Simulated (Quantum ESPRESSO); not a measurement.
**Projected density of states of magnetic KMnAs**

Wanted: the exchange-split electronic structure of KMnAs.

Calculated with Quantum ESPRESSO 7.5; LDA; plane waves with GBRV 1.5 LDA potentials, no spin-orbit coupling.

### Step 1. Set-up

The structure is tetragonal, space group P4/nmm (No. 129). The conventional cell has a = 4.372 Å, b = 4.372 Å, c = 7.975 Å, α = 90.00°, β = 90.00°, γ = 90.00°. Nearest to K lie 6 As at 3.40 to 4.13 Å and 4 Mn at 3.53 Å and 4 K at 3.94 Å. Nearest to Mn lie 4 As at 2.58 Å and 4 Mn at 3.09 Å and 4 K at 3.53 Å. Nearest to As lie 4 Mn at 2.58 Å and 6 K at 3.40 to 4.13 Å and 4 As at 4.12 Å. Farther neighbours are not listed.

The cell comes from Materials Project 2023-11-01, a database of computed structures, and need not be the stable phase.

### Step 2. Ground-state run

This state came out lowest in a comparison of starts that is told elsewhere.

Contents of pw.in:

```
&CONTROL
  calculation = 'scf'
  prefix = 'pwscf'
  outdir = './tmp'
  pseudo_dir = './pseudo'
  disk_io = 'low'
/
&SYSTEM
  ibrav = 0
  celldm(1) = 8
  nat = 6
  ntyp = 4
  ecutwfc = 40
  ecutrho = 280
  nbnd = 43
  occupations = 'smearing'
  smearing = 'fd'
  degauss = 0.00734986
  nspin = 2
  starting_magnetization(1) = 0
  starting_magnetization(2) = 0.2333
  starting_magnetization(3) = -0.2333
  starting_magnetization(4) = 0
/
&ELECTRONS
  conv_thr = 1.2d-08
  electron_maxstep = 150
  mixing_beta = 0.3
/
ATOMIC_SPECIES
K      39.0983 k_lda_v1.4.uspp.F.UPF
Mn1    54.9380 mn_lda_v1.5.uspp.F.UPF
Mn2    54.9380 mn_lda_v1.5.uspp.F.UPF
As     74.9216 as_lda_v1.uspp.F.UPF
CELL_PARAMETERS alat
   1.0327039104112    0.0000000000000    0.0000000000000
   0.0000000000000    1.0327039104112    0.0000000000000
   0.0000000000000    0.0000000000000    1.8837335668688
ATOMIC_POSITIONS crystal
K       0.5000000000    0.0000000000    0.6528580000
K       0.0000000000    0.5000000000    0.3471420000
Mn1     0.5000000000    0.5000000000    0.0000000000
Mn2     0.0000000000    0.0000000000    0.0000000000
As      0.5000000000    0.0000000000    0.1707350000
As      0.0000000000    0.5000000000    0.8292650000
K_POINTS automatic
6 6 6 0 0 0
```

Launch:

```sh
$ OMP_NUM_THREADS=1 mpirun -n 4 pw.x -nk 4 -in pw.in > pw.out
```

Output:

```text
Program PWSCF v.7.5 starts

     Message from routine setup:
     using ibrav=0 with symmetry is DISCOURAGED, use correct ibrav instead

     K-points division:     npool     =       4
     Subspace diagonalization in iterative solution of the eigenvalue problem:

     bravais-lattice index     =            0
     lattice parameter (alat)  =       8.0000  a.u.
     unit-cell volume          =    1028.5871 (a.u.)^3
     number of atoms/cell      =            6
     number of atomic types    =            4
     number of electrons       =        58.00
     number of Kohn-Sham states=           43
     kinetic-energy cutoff     =      40.0000  Ry
     charge density cutoff     =     280.0000  Ry
     scf convergence threshold =      1.2E-08
     mixing beta               =       0.3000
     number of iterations used =            8  plain     mixing
     Exchange-correlation= SLA  PZ   NOGX NOGC
                           (   1   1   0   0   0   0   0)

     celldm(1)=   8.000000  celldm(2)=   0.000000  celldm(3)=   0.000000
     celldm(4)=   0.000000  celldm(5)=   0.000000  celldm(6)=   0.000000

     crystal axes: (cart. coord. in units of alat)
               a(1) = (   1.032704   0.000000   0.000000 )
               a(2) = (   0.000000   1.032704   0.000000 )
               a(3) = (   0.000000   0.000000   1.883734 )

     reciprocal axes: (cart. coord. in units 2 pi/alat)
               b(1) = (  0.968332  0.000000  0.000000 )
               b(2) = (  0.000000  0.968332  0.000000 )
               b(3) = (  0.000000  0.000000  0.530861 )

     PseudoPot. # 1 for K  read from file:
     k_lda_v1.4.uspp.F.UPF
     Pseudo is Ultrasoft + core correction, Zval =  9.0

     PseudoPot. # 2 for Mn read from file:
     mn_lda_v1.5.uspp.F.UPF
     Pseudo is Ultrasoft + core correction, Zval = 15.0

     PseudoPot. # 3 for Mn read from file:
     mn_lda_v1.5.uspp.F.UPF
     Pseudo is Ultrasoft + core correction, Zval = 15.0

     PseudoPot. # 4 for As read from file:
     as_lda_v1.uspp.F.UPF
     Pseudo is Ultrasoft + core correction, Zval =  5.0

     atomic species   valence    mass     pseudopotential
     K                 9.00    39.09830     K ( 1.00)
     Mn1              15.00    54.93800     Mn( 1.00)
     Mn2              15.00    54.93800     Mn( 1.00)
     As                5.00    74.92160     As( 1.00)

     Starting magnetic structure
     atomic species   magnetization
     K               0.000
     Mn1             0.233
     Mn2            -0.233
     As              0.000

      8 Sym. Ops. (no inversion) found

   Cartesian axes

     site n.     atom                  positions (alat units)
         1        K      tau(   1) = (   0.5163520   0.0000000   1.2298105  )
         2        K      tau(   2) = (   0.0000000   0.5163520   0.6539230  )
         3        Mn1    tau(   3) = (   0.5163520   0.5163520   0.0000000  )
         4        Mn2    tau(   4) = (   0.0000000   0.0000000   0.0000000  )
         5        As     tau(   5) = (   0.5163520   0.0000000   0.3216193  )
         6        As     tau(   6) = (   0.0000000   0.5163520   1.5621143  )

     number of k points=    40  Fermi-Dirac smearing, width (Ry)=  0.0073
                       cart. coord. in units 2pi/alat
        k(    1) = (   0.0000000   0.0000000   0.0000000), wk =   0.0046296
        k(    2) = (   0.0000000   0.0000000   0.0884768), wk =   0.0092593
        k(    3) = (   0.0000000   0.0000000   0.1769535), wk =   0.0092593
        k(    4) = (   0.0000000   0.0000000  -0.2654303), wk =   0.0046296
        k(    5) = (   0.0000000   0.1613886   0.0000000), wk =   0.0185185
        [... 35 further k-points ...]

     Dense  grid:    81277 G-vectors     FFT dimensions: (  45,  45,  81)

     Smooth grid:    35145 G-vectors     FFT dimensions: (  36,  36,  64)

     Check: negative core charge=   -0.000018
     Generating pointlists ...
     new r_m :   0.3309 (alat units)  2.6475 (a.u.) for type    1
     new r_m :   0.2509 (alat units)  2.0075 (a.u.) for type    2
     new r_m :   0.2509 (alat units)  2.0075 (a.u.) for type    3
     new r_m :   0.2509 (alat units)  2.0075 (a.u.) for type    4

     Initial potential from superposition of free atoms

     starting charge      55.9939, renormalised to      58.0000
     Starting wfcs are   50 randomized atomic wfcs

     Self-consistent Calculation

     iteration #  1     ecut=    40.00 Ry     beta= 0.30
     Davidson diagonalization with overlap
     ethr =  1.00E-02,  avg # of iterations =  5.9

     total energy              =    -612.17555665 Ry
     estimated scf accuracy    <      10.55710287 Ry

     total magnetization       =     0.01 Bohr mag/cell
     absolute magnetization    =     5.00 Bohr mag/cell

     iteration #  2     ecut=    40.00 Ry     beta= 0.30
     Davidson diagonalization with overlap
     ethr =  1.00E-02,  avg # of iterations =  4.0

     total energy              =    -613.34455121 Ry
     estimated scf accuracy    <      34.37928905 Ry

     total magnetization       =    -0.00 Bohr mag/cell
     absolute magnetization    =     0.61 Bohr mag/cell

     [... further iterations left out ...]

     iteration # 14     ecut=    40.00 Ry     beta= 0.30
     Davidson diagonalization with overlap
     ethr =  6.01E-10,  avg # of iterations =  4.8

     negative rho (up, down):  2.166E-05 0.000E+00

     total energy              =    -616.01656179 Ry
     estimated scf accuracy    <       0.00000022 Ry

     total magnetization       =    -0.00 Bohr mag/cell
     absolute magnetization    =     7.94 Bohr mag/cell

     iteration # 15     ecut=    40.00 Ry     beta= 0.30
     Davidson diagonalization with overlap
     ethr =  3.84E-10,  avg # of iterations =  2.0

     negative rho (up, down):  2.148E-05 0.000E+00

     Magnetic moment per site  (integrated on atomic sphere of radius R)
     atom   1 (R=0.331)  charge=  8.0627  magn= -0.0000
     atom   2 (R=0.331)  charge=  8.0627  magn= -0.0000
     atom   3 (R=0.251)  charge= 13.2891  magn=  3.5570
     atom   4 (R=0.251)  charge= 13.2885  magn= -3.5569
     atom   5 (R=0.251)  charge=  3.0229  magn=  0.0000
     atom   6 (R=0.251)  charge=  3.0229  magn=  0.0000

     End of self-consistent calculation

     [... lines left out ...]
     the Fermi energy is     6.9294 ev

!    total energy              =    -616.01656184 Ry
     estimated scf accuracy    <          6.1E-09 Ry
     smearing contrib. (-TS)   =      -0.00117688 Ry
     internal energy E=F+TS    =    -616.01538496 Ry

     The total energy is F=E-TS. E is the sum of the following terms:
     one-electron contribution =    -470.10685407 Ry
     hartree contribution      =     249.74067550 Ry
     xc contribution           =    -132.59694872 Ry
     ewald contribution        =    -263.05225768 Ry

     total magnetization       =    -0.00 Bohr mag/cell
     absolute magnetization    =     7.94 Bohr mag/cell

     convergence has been achieved in  15 iterations

=------------------------------------------------------------------------------=
   JOB DONE.
=------------------------------------------------------------------------------=
```

Wall time 1.7 min (4 MPI ranks of Arm Neoverse V2, shared host); peak memory 0.87 GiB.

Spin moment in the atom's sphere by atom:

```
atom  spin moment in the atom's sphere (μB)
  K1                                   0.00
  K2                                   0.00
 Mn3                                   3.56
 Mn4                                  -3.56
 As5                                   0.00
 As6                                   0.00
```

Read from the output:

```yaml
smearing_term_ts: 0.01601 eV
magnetization: 0 μB
absolute_magnetization: 7.939 μB
final_state: antiferromagnetic
```

### Step 3. Post-processing

Contents of projwfc.in:

```
&PROJWFC
  prefix = 'pwscf'
  outdir = './tmp'
  filpdos = 'pdos'
  ngauss = 0
  degauss = 0.01
  DeltaE = 0.05
  Emin = -2.07
  Emax = 11.93
/
```

Launch:

```sh
$ OMP_NUM_THREADS=1 mpirun -n 4 projwfc.x -nk 4 -in projwfc.in > projwfc.out
```

Output:

```text
[banner, memory and clock lines left out]
Program PROJWFC v.7.5 starts

     [... lines left out ...]
     IMPORTANT: XC functional enforced from input :
     Exchange-correlation= PZ
                           (   1   1   0   0   0   0   0)
     Any further DFT definition will be discarded
     Please, verify this is what you really want

     G-vector sticks info

     Check: negative core charge=   -0.000018

     negative rho (up, down):  2.148E-05 0.000E+00

     Gaussian broadening (read from input): ngauss,degauss=   0    0.010000

     Calling projwave ....

  Problem Sizes
  natomwfc =           50
  nbnd     =           43
  nkstot   =           80
  npwx     =         4438
  nkb      =          108

     Atomic states used for projection
     (read from pseudopotential files):

     state #   1: atom   1 (K  ), wfc  1 (l=0 m= 1)
     state #   2: atom   1 (K  ), wfc  2 (l=1 m= 1)
     state #   3: atom   1 (K  ), wfc  2 (l=1 m= 2)
     state #   4: atom   1 (K  ), wfc  2 (l=1 m= 3)
     state #   5: atom   1 (K  ), wfc  3 (l=0 m= 1)
     state #   6: atom   1 (K  ), wfc  4 (l=1 m= 1)
     state #   7: atom   1 (K  ), wfc  4 (l=1 m= 2)
     state #   8: atom   1 (K  ), wfc  4 (l=1 m= 3)
     state #   9: atom   2 (K  ), wfc  1 (l=0 m= 1)
     state #  10: atom   2 (K  ), wfc  2 (l=1 m= 1)
     state #  11: atom   2 (K  ), wfc  2 (l=1 m= 2)
     state #  12: atom   2 (K  ), wfc  2 (l=1 m= 3)
     state #  13: atom   2 (K  ), wfc  3 (l=0 m= 1)
     state #  14: atom   2 (K  ), wfc  4 (l=1 m= 1)
     state #  15: atom   2 (K  ), wfc  4 (l=1 m= 2)
     state #  16: atom   2 (K  ), wfc  4 (l=1 m= 3)
     state #  17: atom   3 (Mn1), wfc  1 (l=0 m= 1)
     state #  18: atom   3 (Mn1), wfc  2 (l=1 m= 1)
     state #  19: atom   3 (Mn1), wfc  2 (l=1 m= 2)
     state #  20: atom   3 (Mn1), wfc  2 (l=1 m= 3)
     state #  21: atom   3 (Mn1), wfc  3 (l=0 m= 1)
     state #  22: atom   3 (Mn1), wfc  4 (l=2 m= 1)
     state #  23: atom   3 (Mn1), wfc  4 (l=2 m= 2)
     state #  24: atom   3 (Mn1), wfc  4 (l=2 m= 3)
     state #  25: atom   3 (Mn1), wfc  4 (l=2 m= 4)
     state #  26: atom   3 (Mn1), wfc  4 (l=2 m= 5)
     state #  27: atom   3 (Mn1), wfc  5 (l=1 m= 1)
     state #  28: atom   3 (Mn1), wfc  5 (l=1 m= 2)
     state #  29: atom   3 (Mn1), wfc  5 (l=1 m= 3)
     state #  30: atom   4 (Mn2), wfc  1 (l=0 m= 1)
     state #  31: atom   4 (Mn2), wfc  2 (l=1 m= 1)
     state #  32: atom   4 (Mn2), wfc  2 (l=1 m= 2)
     state #  33: atom   4 (Mn2), wfc  2 (l=1 m= 3)
     state #  34: atom   4 (Mn2), wfc  3 (l=0 m= 1)
     state #  35: atom   4 (Mn2), wfc  4 (l=2 m= 1)
     state #  36: atom   4 (Mn2), wfc  4 (l=2 m= 2)
     state #  37: atom   4 (Mn2), wfc  4 (l=2 m= 3)
     state #  38: atom   4 (Mn2), wfc  4 (l=2 m= 4)
     state #  39: atom   4 (Mn2), wfc  4 (l=2 m= 5)
     state #  40: atom   4 (Mn2), wfc  5 (l=1 m= 1)
     state #  41: atom   4 (Mn2), wfc  5 (l=1 m= 2)
     state #  42: atom   4 (Mn2), wfc  5 (l=1 m= 3)
     state #  43: atom   5 (As ), wfc  1 (l=0 m= 1)
     state #  44: atom   5 (As ), wfc  2 (l=1 m= 1)
     state #  45: atom   5 (As ), wfc  2 (l=1 m= 2)
     state #  46: atom   5 (As ), wfc  2 (l=1 m= 3)
     state #  47: atom   6 (As ), wfc  1 (l=0 m= 1)
     state #  48: atom   6 (As ), wfc  2 (l=1 m= 1)
     state #  49: atom   6 (As ), wfc  2 (l=1 m= 2)
     state #  50: atom   6 (As ), wfc  2 (l=1 m= 3)

 [... projections of the bands left out ...]

Lowdin Charges:

     Atom #   1: total charge =   8.7391, s =  2.1311, p =  6.6080, d =  0.0000,
                 spin up      =   4.3695, s =  1.0656,
                 spin up      =   4.3695, p =  3.3040, pz=  1.1071, px=  1.1005, py=  1.0964,
                 spin up      =   4.3695, d =  0.0000, dz2=  0.0000, dxz=  0.0000, dyz=  0.0000, dx2-y2=  0.0000, dxy=  0.0000,
                 spin down    =   4.3695, s =  1.0656,
                 spin down    =   4.3695, p =  3.3040, pz=  1.1071, px=  1.0964, py=  1.1005,
                 spin down    =   4.3695, d =  0.0000, dz2=  0.0000, dxz=  0.0000, dyz=  0.0000, dx2-y2=  0.0000, dxy=  0.0000,
                 polarization =   0.0000, s = -0.0000, p =  0.0000, d =  0.0000,
     Atom #   2: total charge =   8.7391, s =  2.1311, p =  6.6080, d =  0.0000,
                 spin up      =   4.3695, s =  1.0656,
                 spin up      =   4.3695, p =  3.3040, pz=  1.1071, px=  1.0964, py=  1.1005,
                 spin up      =   4.3695, d =  0.0000, dz2=  0.0000, dxz=  0.0000, dyz=  0.0000, dx2-y2=  0.0000, dxy=  0.0000,
                 spin down    =   4.3695, s =  1.0656,
                 spin down    =   4.3695, p =  3.3040, pz=  1.1071, px=  1.1005, py=  1.0964,
                 spin down    =   4.3695, d =  0.0000, dz2=  0.0000, dxz=  0.0000, dyz=  0.0000, dx2-y2=  0.0000, dxy=  0.0000,
                 polarization =   0.0000, s = -0.0000, p =  0.0000, d =  0.0000,
     Atom #   3: total charge =  15.2749, s =  2.4193, p =  7.2557, d =  5.5999,
                 spin up      =   9.6472, s =  1.2427,
                 spin up      =   9.6472, p =  3.7081, pz=  1.2366, px=  1.2357, py=  1.2357,
                 spin up      =   9.6472, d =  4.6963, dz2=  0.9612, dxz=  0.9389, dyz=  0.9389, dx2-y2=  0.9443, dxy=  0.9130,
                 spin down    =   5.6277, s =  1.1766,
                 spin down    =   5.6277, p =  3.5476, pz=  1.1740, px=  1.1868, py=  1.1868,
                 spin down    =   5.6277, d =  0.9035, dz2=  0.1017, dxz=  0.2052, dyz=  0.2052, dx2-y2=  0.2055, dxy=  0.1860,
                 polarization =   4.0194, s =  0.0661, p =  0.1605, d =  3.7928,
     Atom #   4: total charge =  15.2749, s =  2.4193, p =  7.2557, d =  5.5999,
                 spin up      =   5.6277, s =  1.1766,
                 spin up      =   5.6277, p =  3.5476, pz=  1.1740, px=  1.1868, py=  1.1868,
                 spin up      =   5.6277, d =  0.9035, dz2=  0.1017, dxz=  0.2052, dyz=  0.2052, dx2-y2=  0.2055, dxy=  0.1860,
                 spin down    =   9.6472, s =  1.2427,
                 spin down    =   9.6472, p =  3.7081, pz=  1.2366, px=  1.2357, py=  1.2357,
                 spin down    =   9.6472, d =  4.6963, dz2=  0.9612, dxz=  0.9389, dyz=  0.9389, dx2-y2=  0.9443, dxy=  0.9130,
                 polarization =  -4.0195, s = -0.0661, p = -0.1605, d = -3.7928,
     Atom #   5: total charge =   4.9102, s =  1.3600, p =  3.5503, d =  0.0000,
                 spin up      =   2.4551, s =  0.6800,
                 spin up      =   2.4551, p =  1.7751, pz=  0.6120, px=  0.6096, py=  0.5535,
                 spin up      =   2.4551, d =  0.0000, dz2=  0.0000, dxz=  0.0000, dyz=  0.0000, dx2-y2=  0.0000, dxy=  0.0000,
                 spin down    =   2.4551, s =  0.6800,
                 spin down    =   2.4551, p =  1.7751, pz=  0.6120, px=  0.5535, py=  0.6096,
                 spin down    =   2.4551, d =  0.0000, dz2=  0.0000, dxz=  0.0000, dyz=  0.0000, dx2-y2=  0.0000, dxy=  0.0000,
                 polarization =   0.0000, s =  0.0000, p =  0.0000, d =  0.0000,
     Atom #   6: total charge =   4.9102, s =  1.3600, p =  3.5503, d =  0.0000,
                 spin up      =   2.4551, s =  0.6800,
                 spin up      =   2.4551, p =  1.7751, pz=  0.6120, px=  0.5535, py=  0.6096,
                 spin up      =   2.4551, d =  0.0000, dz2=  0.0000, dxz=  0.0000, dyz=  0.0000, dx2-y2=  0.0000, dxy=  0.0000,
                 spin down    =   2.4551, s =  0.6800,
                 spin down    =   2.4551, p =  1.7751, pz=  0.6120, px=  0.6096, py=  0.5535,
                 spin down    =   2.4551, d =  0.0000, dz2=  0.0000, dxz=  0.0000, dyz=  0.0000, dx2-y2=  0.0000, dxy=  0.0000,
                 polarization =   0.0000, s =  0.0000, p =  0.0000, d =  0.0000,
     Spilling Parameter:   0.0026
```

Elapsed: 2.8 s, on 4 MPI ranks; peak memory 0.34 GiB.

The density of states has structure finer than the step of the table below, so its rows give means over 0.5 eV, whole bins alone (the curve runs from -9.00 to 5.05 eV). Peaks (eV: height): up = down -3.25: 5.46, -2.35: 4.03, 0.60: 3.94, 1.10: 4.18; K1 p up 1.40: 0.171, 2.25: 0.364, 2.70: 0.347, 3.65: 0.161; K1 p down 1.40: 0.171, 2.25: 0.364, 2.70: 0.347, 3.65: 0.161; Mn3 d up -3.25: 3.11, -2.30: 2.45, -1.50: 1.43, -1.05: 1.04; Mn3 d down -1.05: 0.476, 0.60: 3.02, 1.10: 2.86.

Gaussian broadening of 0.136 eV on the SCF mesh. Table of density of states by energy, zero at the Fermi level; means over each step; 7 of 9 lines; values in states/eV/cell:

```
energy (eV)  up = down  K1 p up  K1 p down  Mn3 d up  Mn3 d down  Mn4 d up  Mn4 d down
       -5.5          0        0          0         0           0         0           0
       -5.0    0.00792   2.8e-4     2.8e-4    6.9e-4      4.1e-4    4.1e-4      6.9e-4
       -4.5       1.25   0.0290     0.0290     0.168      0.0473    0.0473       0.168
       -4.0       2.23   0.0457     0.0457     0.369      0.0614    0.0614       0.369
       -3.5       2.61   0.0292     0.0292      1.37      0.0678    0.0678        1.37
       -3.0       3.66   0.0508     0.0508      1.84      0.0890    0.0890        1.84
       -2.5       2.99   0.0358     0.0358      1.64       0.146     0.146        1.64
       -2.0       3.28   0.0371     0.0371      1.69       0.270     0.270        1.69
       -1.5       2.24   0.0258     0.0258      1.01       0.370     0.370        1.01
       -1.0       2.02   0.0344     0.0344     0.734       0.344     0.344       0.734
       -0.5       1.66   0.0501     0.0501     0.476       0.336     0.336       0.476
        0.0     0.0930  0.00107    0.00107    0.0191      0.0366    0.0366      0.0191
        0.5       2.52   0.0598     0.0598    0.0553        1.89      1.89      0.0553
        1.0       3.72    0.120      0.120     0.141        2.43      2.43       0.141
        1.5       3.09    0.117      0.117     0.116        1.84      1.84       0.116
        2.0       1.99    0.192      0.192    0.0362       0.562     0.562      0.0362
        2.5       2.05    0.301      0.301    0.0335       0.350     0.350      0.0335
        3.0       1.06    0.114      0.114    0.0212      0.0884    0.0884      0.0212
        3.5       1.77   0.0933     0.0933    0.0179       0.132     0.132      0.0179
        4.0       1.97   0.0881     0.0881    0.0234       0.135     0.135      0.0234
        4.5       2.37   0.0802     0.0802    0.0222       0.136     0.136      0.0222
```

### Step 4. Summary of results

| Item | Value |
| --- | --- |
| state | antiferromagnetic |
| largest moment in a sphere | 3.56 μB |

What this shows: Distinct peaks of the density of states (up = down) stand at -3.25, -2.35, -1.50, 0.60 and 1.10 eV; the one at -3.25 eV is strongest. These are Kohn–Sham states without spin–orbit coupling, on the mesh of the self-consistent run. The moments are opposed on like sites, so the totals of the two spins are equal and the projections on single atoms show the splitting. Energies are free energies at an electronic temperature of 1160 K, which lowers moments and differences where the moments are itinerant.

[Logs and program files are shortened in this print: banners, set-up blocks, solver, clock and traceback lines can be left out without a mark of their own.]

[Logs are printed without paths, hosts, clocks, repeated set-up lines and the standing remarks that a program may print on its own settings, such as how far it seeks lower states.]

[Hosts, paths, dates, database ids (printed as entryN), source tags and the programs' standing remarks are cut or masked in the printed files.]

[Where a cell is said to come from a database of computed structures, the database is the Materials Project.]
